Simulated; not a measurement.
# SiC (Moissanite 3C, F-43m) under uniaxial strain along [001], part 2 of 3

Wanted: the shifts of the zone-centre modes of SiC (Moissanite 3C, F-43m) with strain.

DFT LDA, scalar-relativistic, plane waves, PAW; PAW set soft_1.

So far. Step 3 (Tight relaxation): The forces vanish by symmetry and the pressure is 0.000 GPa, within the tolerances set. The cell now holds 10.14 Å³/atom.

**4. Zone-centre response at rest**

The modes at rest are the reference of the series, and the response to a field gives the dielectric tensor and the Born charges.

File input.yaml:

```yaml
crystal:
  lattice:
    - [0.0, 2.1645341292, 2.1645341292]
    - [2.1645341292, 0.0, 2.1645341292]
    - [2.1645341292, 2.1645341292, 0.0]
  atoms:
    - { symbol: C, position: [0.75, 0.75, 0.75] }
    - { symbol: Si, position: [0.0, 0.0, 0.0] }
kpoints:
  mp_grid: { grid: [12, 12, 12] }
hamiltonian:
  xc: lda
  pseudopotentials: { kind: paw, paw: { folder: soft_1 }, xc_functional: pbe }
scf:
  occupations: { method: fixed }
output:
  eigenvalues: true
phonons:
  method: dfpt
  dielectric: true
  rigid_motions: translations
```

The run is started by

```
> dft run input.yaml --threads 4 --pin off --max-ram 10240MiB --backend cpu --events-out ev --progress --plain --runs-dir out
```

Numbers of over 12 decimals in the logs are rounded to 6 here.

Log:

```text
[...]
Crystal: 2 atoms, lattice volume = 20.283 Å³
Basis set: ecut = 420 eV, 411 PW (Γ), exchange–correlation on 48×48×48 points (8 copies of the dense FFT grid, shifted against one another)
Bands: 8, of which v1, the nominal top of the filled ones, is band 4 counted from 1 (3 counted from 0)
Symmetry: 24 space group operations
k-points: 280 of 1728 (irreducible under 4 space group operations, time reversal used)
[...]
SCF iter   1: F=—  HF=-853.799648 eV  |F-HF|=—  |Δ(HF+E_count)|=         —  Δρ=1.41e-1  dr2=4.89e0  ethr=3.10e-3  ⟨swp⟩=4.5  Hψ=15608  notcnv=0  defer=290
[...]
SCF iter   8: F=-852.205129 eV  HF=-852.205129 eV  |F-HF|=1.71e-12  |Δ(HF+E_count)|=  1.25e-10  Δρ=2.48e-7  dr2=5.09e-12  ethr=1.25e-12  ⟨swp⟩=7.5  Hψ=14334  notcnv=0
SCF 1 converged in 8 iterations: F = -852.205129 eV  dr2 = 5.09e-12
[...]
NSCF: frozen V_eff on 1 k-points
DFPT response loops at Γ: preconditioner auto → none (the input reference at scf.mixing.eps_inf says where Resta's filter doesn't serve); β = 0.50; Broyden in place of MSR1
── the response to a field inside a basis, on 12×12×12 k-points: an SCF that follows is theirs, and a resumed run solves both again ──
Bands: 5, of which v1, the nominal top of the filled ones, is band 4 counted from 1 (3 counted from 0)
k-points: 182 of 1728 (irreducible under 6 space group operations, time reversal used)
[...]
Eigensolver: Dense (182 Hₖ)
SCF iter   1: F=—  HF=-852.206024 eV  |F-HF|=—  |Δ(HF+E_count)|=         —  Δρ=2.50e-4  dr2=1.62e-6  ethr=1.00e-1
[...]
SCF iter   4: F=-852.206025 eV  HF=-852.206025 eV  |F-HF|=2.16e-11  |Δ(HF+E_count)|=   3.13e-8  Δρ=1.83e-6  dr2=2.32e-10  ethr=1.34e-9
SCF 1 converged in 4 iterations: F = -852.206025 eV  dr2 = 2.32e-10
[...]
SCF converged after 8 iterations
Free energy (F): -852.205129 eV
[...]
Internal energy: -852.205129 eV  (E = F + TS)
E sigma→0 (E₀):  -852.205129 eV
Fermi energy:    9.498477 eV
[...]
--- Band table (eV; the first three rows and the last of 280) ---
[...]
--- Phonons (Γ-DFPT): 2 representative perturbations + reference, on 280 of 1728 k-points (Σ response iterations 6) ---
  k mesh reduced under 4 symmetry operations, with k and −k counted as one. Each operation leaves every solved perturbation unchanged. A smaller set is not considered because the run solves the response to a homogeneous field
  ASR residual: 1.412e-4 → 0.000e0 eV/Å²; symmetrization residual: 1.794e-7 eV/Å²
  ASR residual per site (eV/Å²): 1.41e-4 2.63e-5
  Γ frequencies (cm⁻¹): 0.00 0.00 0.00 797.81 797.81 797.81
  ε∞ (high-frequency dielectric tensor):
        6.920560     0.000000    -0.000000
        0.000000     6.920560     0.000000
       -0.000000     0.000000     6.920560
  ε⁰ (static dielectric tensor: ions relaxed, cell fixed):
       10.300233    -0.000000    -0.000000
       -0.000000    10.300233     0.000000
       -0.000000     0.000000    10.300233
  ε⁰ − ε∞ (ionic part):
        3.379673    -0.000000    -0.000000
       -0.000000     3.379673     0.000000
       -0.000000     0.000000     3.379673
  softest optical mode at Γ: 797.81 cm⁻¹; the repairs (sum rule, projections) moved no ω² at Γ by more than (1.79 cm⁻¹)²
  Born effective charges Z* (e; rows j = field, columns β = displacement):
    site 0:
        -2.73128    0.00000    0.00000
         0.00000   -2.73128   -0.00000
         0.00000   -0.00000   -2.73128
    site 1:
         2.73128   -0.00000   -0.00000
        -0.00000    2.73128    0.00000
        -0.00000    0.00000    2.73128
  Z* charge neutrality: 6.989e-4 e pre-enforcement
  solved inside a basis spanned on kpoints, on 12×12×12 k-points, its susceptibility summed on 16×16×16: ε∞ is read to err by 1.9e-2, Z* by 9.3e-3 e (field_mesh: kpoints solves on kpoints); Z* is corrected for what the basis lacks
  optical modes at Γ without the LO–TO term, one row a degenerate level:
      ω (cm⁻¹)  modes    IR ((D/Å)²/amu)
        797.81      3            61.3711
  optical modes at Γ + LO–TO along q̂ = [1.0000, 0.0000, 0.0000]:
      ω (cm⁻¹)  modes    IR ((D/Å)²/amu)
        797.81      2            40.9141
        973.32      1            20.4570
  optical modes at Γ + LO–TO along q̂ = [0.0000, 1.0000, 0.0000]:
      ω (cm⁻¹)  modes    IR ((D/Å)²/amu)
        797.81      2            40.9141
        973.32      1            20.4570
  optical modes at Γ + LO–TO along q̂ = [0.0000, 0.0000, 1.0000]:
      ω (cm⁻¹)  modes    IR ((D/Å)²/amu)
        797.81      2            40.9141
        973.32      1            20.4570
```

The job ended after 9.1 s (4 threads of Arm Neoverse V2, shared host; peak memory 0.48 GiB; 33 s of CPU time).

This step gave:

```
sum-rule residual before enforcement                    : 1.41e-4 eV/Å²
miss of the charge sum rule                             : 6.99e-4 e
estimated error of the dielectric tensor                : 0.01880
estimated error of the Born charges                     : 0.009263 e
point group                                             : -43m
highest optical mode at the zone centre (no LO-TO term) : 797.8 cm⁻¹
lowest optical zone-centre mode                         : 797.8 cm⁻¹
mean high-frequency dielectric constant                 : 6.921
largest Born charge (third of the trace)                : -2.731 e
mean static dielectric constant                         : 10.30
top of the zone-centre spectrum with the field          : 973.3 cm⁻¹
```

Without the LO-TO term. Patterns of degenerate modes are one choice out of their space. Modes at Γ, with each element's share of the kinetic energy:

| mode | frequency (cm⁻¹) | symmetry | C % | Si % |
| --- | --- | --- | --- | --- |
| 1 | 0.0 | acoustic | 30 | 70 |
| 2 | 0.0 | acoustic | 30 | 70 |
| 3 | 0.0 | acoustic | 30 | 70 |
| 4 | 797.8 | T2 | 70 | 30 |
| 5 | 797.8 | T2 | 70 | 30 |
| 6 | 797.8 | T2 | 70 | 30 |

Displacements in mode 4 (797.8 cm⁻¹), the largest set to 1:
```
C1   1.00  0.00  0.00
Si2 -0.43  0.00  0.00
```

Optical modes at the zone centre, without and with the macroscopic field of the longitudinal modes; each column is sorted by frequency, so a row need not hold one and the same mode. Modes with and without the field, by row:

| rank among optical modes | no field (cm⁻¹) | q along (1, 0, 0) (cm⁻¹) |
| --- | --- | --- |
| 1 | 797.8 | 797.8 |
| 2 | 797.8 | 797.8 |
| 3 | 797.8 | 973.3 |

Born charge (rows field, columns displacement) (e), principal values of the symmetric part by kind of site:

| atom | atoms with these values | low | middle | high | mean |
| --- | --- | --- | --- | --- | --- |
| C1 | 1 | -2.73 | -2.73 | -2.73 | -2.73 |
| Si2 | 1 | 2.73 | 2.73 | 2.73 | 2.73 |

In full for Si2:

```
2.73 0.00 0.00
0.00 2.73 0.00
0.00 0.00 2.73
```

High-frequency dielectric tensor:

```
6.92 0.00 0.00
0.00 6.92 0.00
0.00 0.00 6.92
```

Static dielectric tensor (ions relaxed, fixed cell):

```
10.30  0.00  0.00
 0.00 10.30  0.00
 0.00  0.00 10.30
```

Transverse modes. Lines of the infrared spectrum (strongest = 100):

| position (cm⁻¹) | label | relative intensity |
| --- | --- | --- |
| 798 | T2 | 100 |

Before it was imposed, the acoustic sum rule was missed by 1.4e-4 eV/Å² and the charge sum rule by 7.0e-4 e. Small misses are needed for a sound result but don't prove that mesh and cutoff are converged. The lowest optical mode is real, 798 cm⁻¹.

**5. Relaxation of a member: uniaxial strain of +4 % along [001]**

The cell takes a uniaxial strain of +4 % along [001]. The strained length and the angles are held, while the rest of the cell and the atoms relax.

input.yaml, the sections that differ from step 4:

```yaml
crystal:
  lattice:
    - [0.0, 2.1488620999, 2.2511154944]
    - [2.1488620999, 0.0, 2.2511154944]
    - [2.1488620999, 2.1488620999, 0.0]
  atoms:
    - { symbol: C, position: [0.75, 0.75, 0.75] }
    - { symbol: Si, position: [0.0, 0.0, 0.0] }
  conventional_axes: [[-1, 1, 1], [1, -1, 1], [1, 1, -1]]
scf:
  occupations: { method: gaussian, width: 0.02 }
output:
  forces: true
  stress: true
  eigenvalues: true
relax:
  adjacent_minimum: "off"
  f_tol: 0.001
  max_steps: 60
  cell: { stress_tol: 0.01, fix: [c, angles] }
# kpoints, hamiltonian: as in step 4
# phonons: removed
```

Log:

```text
[...]
Crystal: 2 atoms, lattice volume = 20.790 Å³
Basis set: ecut = 420 eV, 403 PW (Γ)
Bands: 8, of which v1, the nominal top of the filled ones, is band 4 counted from 1 (3 counted from 0)
Symmetry: 8 space group operations
[...]
k-points: 163 of 1728 (time reversal used)
[...]
P = ⅓ Tr σ = -4.6574 GPa (-46.574 kbar)
--- Band table (eV; the first three rows and the last of 163) ---
[...]
--- Relaxed structure (3 steps of the walk, 3 accepted, 1 SCFs on fresh bases) ---
[...]
cell:  # Å, volume = 20.6996 Å³
    - [0, 2.144209, 2.2511154944]
    - [2.144209, 0, 2.2511154944]
    - [2.144209, 2.144209, 0]
  atoms:
    - { symbol: C, position: [0.750000, 0.750000, 0.750000] }
    - { symbol: Si, position: [0, 0, 0] }
[key lines of the parts left out:]
SCF converged after 5 iterations
Free energy (F): -852.170857 eV
Fermi energy:    9.899686 eV
```

Wall time 3.5 s (4 threads); peak memory 0.32 GiB; 13 s of CPU time.

Relaxation path:

| step | energy less that of the first step (eV) | largest force component (eV/Å) | pressure (GPa) | volume (Å³) |
| --- | --- | --- | --- | --- |
| 1 | 0.0000 | 0.0000 | -5.55 | 20.79 |
| 2 | -0.0003 | 0.0000 | -5.00 | 20.73 |
| 3 | -0.0004 | 0.0000 | -4.65 | 20.70 |
| 4* | -0.0003 | 0.0000 | -4.66 | 20.70 |

Relaxation steps marked * repeat the geometry before them on a plane-wave basis chosen anew for their cell, so energy and pressure can jump there.

The run keeps the 8 symmetry operations that it works with, so distortions that break them were not tested.

| conventional cell, symmetrised | before | after | change |
| --- | --- | --- | --- |
| a (Å) | 3.039 | 3.032 | -0.2 % |
| b (Å) | 3.039 | 3.032 | -0.2 % |
| c (Å) | 4.502 | 4.502 | +0.0 % |
| volume (Å³/atom) | 10.39 | 10.35 | -0.4 % |

Final coordinates:

```
C Si
1.0
     0.00000    2.14421    2.25112
     2.14421    0.00000    2.25112
     2.14421    2.14421    0.00000
C Si
1 1
Direct
  0.75000 0.75000 0.75000
  0.00000 0.00000 0.00000
```

Numbers from this step:

```
pressure          : -4.657 GPa
gap on the k-mesh : 1.060 eV
volume per atom   : 10.35 Å³
```

The forces vanish by symmetry.

The cell shrank by 0.4 % in volume.

**6. Zone-centre modes of the member: uniaxial strain of +4 % along [001]**

The zone-centre modes follow for uniaxial strain of +4 % along [001], with the response to a field.

input.yaml, the sections that differ from step 5:

```yaml
crystal:
  lattice:
    - [0.0, 2.1442085486, 2.2511154944]
    - [2.1442085486, 0.0, 2.2511154944]
    - [2.1442085486, 2.1442085486, 0.0]
  atoms:
    - { symbol: C, position: [0.75, 0.75, 0.75] }
    - { symbol: Si, position: [0.0, 0.0, 0.0] }
scf:
  occupations: { method: fixed }
output:
  eigenvalues: true
phonons:
  method: dfpt
  dielectric: true
  rigid_motions: translations
# kpoints, hamiltonian: as in step 5
# relax: removed
```

Log:

```text
[...]
Crystal: 2 atoms, lattice volume = 20.700 Å³
Basis set: ecut = 420 eV, 403 PW (Γ), exchange–correlation on 48×48×48 points (8 copies of the dense FFT grid, shifted against one another)
Bands: 8, of which v1, the nominal top of the filled ones, is band 4 counted from 1 (3 counted from 0)
Symmetry: 8 space group operations
k-points: 868 of 1728 (irreducible under 1 space group operation, time reversal used)
[...]
SCF iter   1: F=—  HF=-853.703082 eV  |F-HF|=—  |Δ(HF+E_count)|=         —  Δρ=1.37e-1  dr2=4.75e0  ethr=3.10e-3  ⟨swp⟩=4.5  Hψ=48399  notcnv=0  defer=999
[...]
SCF iter   8: F=-852.170857 eV  HF=-852.170857 eV  |F-HF|=2.50e-12  |Δ(HF+E_count)|=  4.31e-10  Δρ=3.40e-7  dr2=9.56e-12  ethr=1.25e-12  ⟨swp⟩=6.8  Hψ=50050  notcnv=0
SCF 1 converged in 8 iterations: F = -852.170857 eV  dr2 = 9.56e-12
[...]
Bands: 5, of which v1, the nominal top of the filled ones, is band 4 counted from 1 (3 counted from 0)
k-points: 468 of 1728 (irreducible under 2 space group operations, time reversal used)
[...]
Eigensolver: Dense (468 Hₖ)
SCF iter   1: F=—  HF=-852.171836 eV  |F-HF|=—  |Δ(HF+E_count)|=         —  Δρ=2.56e-4  dr2=1.68e-6  ethr=1.00e-1
[...]
SCF iter   4: F=-852.171838 eV  HF=-852.171838 eV  |F-HF|=1.80e-11  |Δ(HF+E_count)|=   3.23e-8  Δρ=1.94e-6  dr2=2.50e-10  ethr=1.50e-9
SCF 1 converged in 4 iterations: F = -852.171838 eV  dr2 = 2.50e-10
[...]
SCF converged after 8 iterations
Free energy (F): -852.170857 eV
[...]
Internal energy: -852.170857 eV  (E = F + TS)
E sigma→0 (E₀):  -852.170857 eV
Fermi energy:    9.369922 eV
[...]
--- Band table (eV; the first three rows and the last of 868) ---
[...]
k mesh reduced under 1 symmetry operation, with k and −k counted as one. Each operation leaves every solved perturbation unchanged. A smaller set is not considered because the run solves the response to a homogeneous field
  ASR residual: 1.453e-4 → 0.000e0 eV/Å²; symmetrization residual: 6.134e-7 eV/Å²
  ASR residual per site (eV/Å²): 1.45e-4 5.81e-5
  Γ frequencies (cm⁻¹): 0.00 0.00 0.00 774.09 774.09 781.52
  ε∞ (high-frequency dielectric tensor):
        6.928717     0.000000    -0.000000
        0.000000     6.928717     0.000000
       -0.000000     0.000000     7.164942
  ε⁰ (static dielectric tensor: ions relaxed, cell fixed):
       10.340621     0.000000    -0.000000
        0.000000    10.340621     0.000000
       -0.000000     0.000000    10.779294
  ε⁰ − ε∞ (ionic part):
        3.411904     0.000000    -0.000000
        0.000000     3.411904     0.000000
       -0.000000     0.000000     3.614351
[...]
Born effective charges Z* (e; rows j = field, columns β = displacement):
    site 0:
        -2.68990    0.00000   -0.00000
         0.00000   -2.68990   -0.00000
         0.00000   -0.00000   -2.79513
    site 1:
         2.68990    0.00000    0.00000
         0.00000    2.68990    0.00000
        -0.00000    0.00000    2.79513
  Z* charge neutrality: 3.223e-4 e pre-enforcement
[...]
optical modes at Γ without the LO–TO term, one row a degenerate level:
      ω (cm⁻¹)  modes    IR ((D/Å)²/amu)
        774.09      2            39.6837
        781.52      1            21.4246
  optical modes at Γ + LO–TO along q̂ = [1.0000, 0.0000, 0.0000]:
      ω (cm⁻¹)  modes    IR ((D/Å)²/amu)
        774.09      1            19.8419
        781.52      1            21.4246
        945.67      1            19.8419
  optical modes at Γ + LO–TO along q̂ = [0.0000, 1.0000, 0.0000]:
      ω (cm⁻¹)  modes    IR ((D/Å)²/amu)
        774.09      1            19.8419
        781.52      1            21.4246
        945.67      1            19.8419
  optical modes at Γ + LO–TO along q̂ = [0.0000, 0.0000, 1.0000]:
      ω (cm⁻¹)  modes    IR ((D/Å)²/amu)
        774.09      2            39.6837
        958.58      1            21.4246
```

Elapsed: 28 s, on 4 threads; peak memory 0.9 GiB.

This step gave:

* sum-rule residual before enforcement: 1.45e-4 eV/Å²
* miss of the charge sum rule: 3.22e-4 e
* estimated error of the dielectric tensor: 0.01967
* estimated error of the Born charges: 0.009500 e
* point group: -42m
* highest optical mode at the zone centre (no LO-TO term): 781.5 cm⁻¹
* lowest optical zone-centre mode: 774.1 cm⁻¹
* mean high-frequency dielectric constant: 7.007
* largest Born charge (third of the trace): -2.725 e
* mean static dielectric constant: 10.49
* top of the zone-centre spectrum with the field: 958.6 cm⁻¹

Without the LO-TO term. Patterns of degenerate modes are one choice out of their space. Modes at Γ, with each element's share of the kinetic energy:

| mode | frequency (cm⁻¹) | symmetry | C % | Si % |
| --- | --- | --- | --- | --- |
| 1 | 0.0 | acoustic | 30 | 70 |
| 2 | 0.0 | acoustic | 30 | 70 |
| 3 | 0.0 | acoustic | 30 | 70 |
| 4 | 774.1 | E | 70 | 30 |
| 5 | 774.1 | E | 70 | 30 |
| 6 | 781.5 | B2 | 70 | 30 |

Transverse modes. Lines of the infrared spectrum (strongest = 100):

| position (cm⁻¹) | label | relative intensity |
| --- | --- | --- |
| 774 | E | 100 |
| 782 | B2 | 54 |

Without the LO-TO term the lowest optical mode is real, 774 cm⁻¹, and the highest lies at 781.5 cm⁻¹.

Between step 4 and this run (strain 4 %) the value for the highest optical mode at the zone centre (no LO-TO term) moves from 798 cm⁻¹ to 782 cm⁻¹ (-2 %).

**7. A member of the series: uniaxial strain of -4 % along [001]**

The cell takes a uniaxial strain of -4 % along [001]. The strained length and the angles are held, while the rest of the cell and the atoms relax.

input.yaml, the sections that differ from step 6:

```yaml
crystal:
  lattice:
    - [0.0, 2.1827784261, 2.077952764]
    - [2.1827784261, 0.0, 2.077952764]
    - [2.1827784261, 2.1827784261, 0.0]
  atoms:
    - { symbol: C, position: [0.75, 0.75, 0.75] }
    - { symbol: Si, position: [0.0, 0.0, 0.0] }
  conventional_axes: [[-1, 1, 1], [1, -1, 1], [1, 1, -1]]
scf:
  occupations: { method: gaussian, width: 0.02 }
output:
  forces: true
  stress: true
  eigenvalues: true
relax:
  adjacent_minimum: "off"
  f_tol: 0.001
  max_steps: 60
  cell: { stress_tol: 0.01, fix: [c, angles] }
# kpoints, hamiltonian: as in step 6
# phonons: removed
```

Log:

```text
[...]
Crystal: 2 atoms, lattice volume = 19.801 Å³
Basis set: ecut = 420 eV, 371 PW (Γ)
Bands: 8, of which v1, the nominal top of the filled ones, is band 4 counted from 1 (3 counted from 0)
Symmetry: 8 space group operations
[...]
k-points: 163 of 1728 (time reversal used)
[...]
P = ⅓ Tr σ = 4.0436 GPa (40.436 kbar)
--- Band table (eV; the first three rows and the last of 163) ---
[...]
--- Relaxed structure (4 steps of the walk, 4 accepted, 2 SCFs on fresh bases) ---
[...]
cell:  # Å, volume = 19.9211 Å³
    - [0, 2.189394, 2.077952764]
    - [2.189394, 0, 2.077952764]
    - [2.189394, 2.189394, 0]
  atoms:
    - { symbol: C, position: [0.750000, 0.750000, 0.750000] }
    - { symbol: Si, position: [0, 0, 0] }
[key lines of the parts left out:]
SCF converged after 4 iterations
Free energy (F): -852.173043 eV
Fermi energy:    10.335486 eV
```

Run time: 4.9 s. Hardware: 4 threads; peak memory 0.32 GiB; 18 s of CPU time.

Step by step:

| step | energy less that of the first step (eV) | largest force component (eV/Å) | pressure (GPa) | volume (Å³) |
| --- | --- | --- | --- | --- |
| 1 | 0.0000 | 0.0000 | 5.57 | 19.80 |
| 2 | -0.0004 | 0.0000 | 4.75 | 19.86 |
| 3 | -0.0005 | 0.0000 | 4.05 | 19.92 |
| 4* | -0.0006 | 0.0000 | 4.06 | 19.92 |
| 5 | -0.0006 | 0.0000 | 4.04 | 19.92 |
| 6* | -0.0006 | 0.0000 | 4.04 | 19.92 |

Relaxation steps marked * repeat the geometry before them on a plane-wave basis chosen anew for their cell, so energy and pressure can jump there.

The run keeps the 8 symmetry operations that it works with, so distortions that break them were not tested.

| conventional cell, symmetrised | before | after | change |
| --- | --- | --- | --- |
| a (Å) | 3.087 | 3.096 | +0.3 % |
| b (Å) | 3.087 | 3.096 | +0.3 % |
| c (Å) | 4.156 | 4.156 | -0.0 % |
| volume (Å³/atom) | 9.90 | 9.96 | +0.6 % |

Final coordinates:

```
C Si
1.0
     0.00000    2.18939    2.07795
     2.18939    0.00000    2.07795
     2.18939    2.18939    0.00000
C Si
1 1
Direct
  0.75000 0.75000 0.75000
  0.00000 0.00000 0.00000
```

Numbers from this step:

```
pressure          : 4.044 GPa
gap on the k-mesh : 0.7498 eV
volume per atom   : 9.961 Å³
```

The forces vanish by symmetry.

The cell grew by 0.6 % in volume.

(Part 2 of 3 ends here.)

[Logs are printed without paths, hosts, clocks, repeated set-up lines and the standing remarks that a program may print on its own settings, such as how far it seeks lower states.]

[Hosts, paths, dates, database ids (printed as entryN), source tags and the programs' standing remarks are cut or masked in the printed files.]
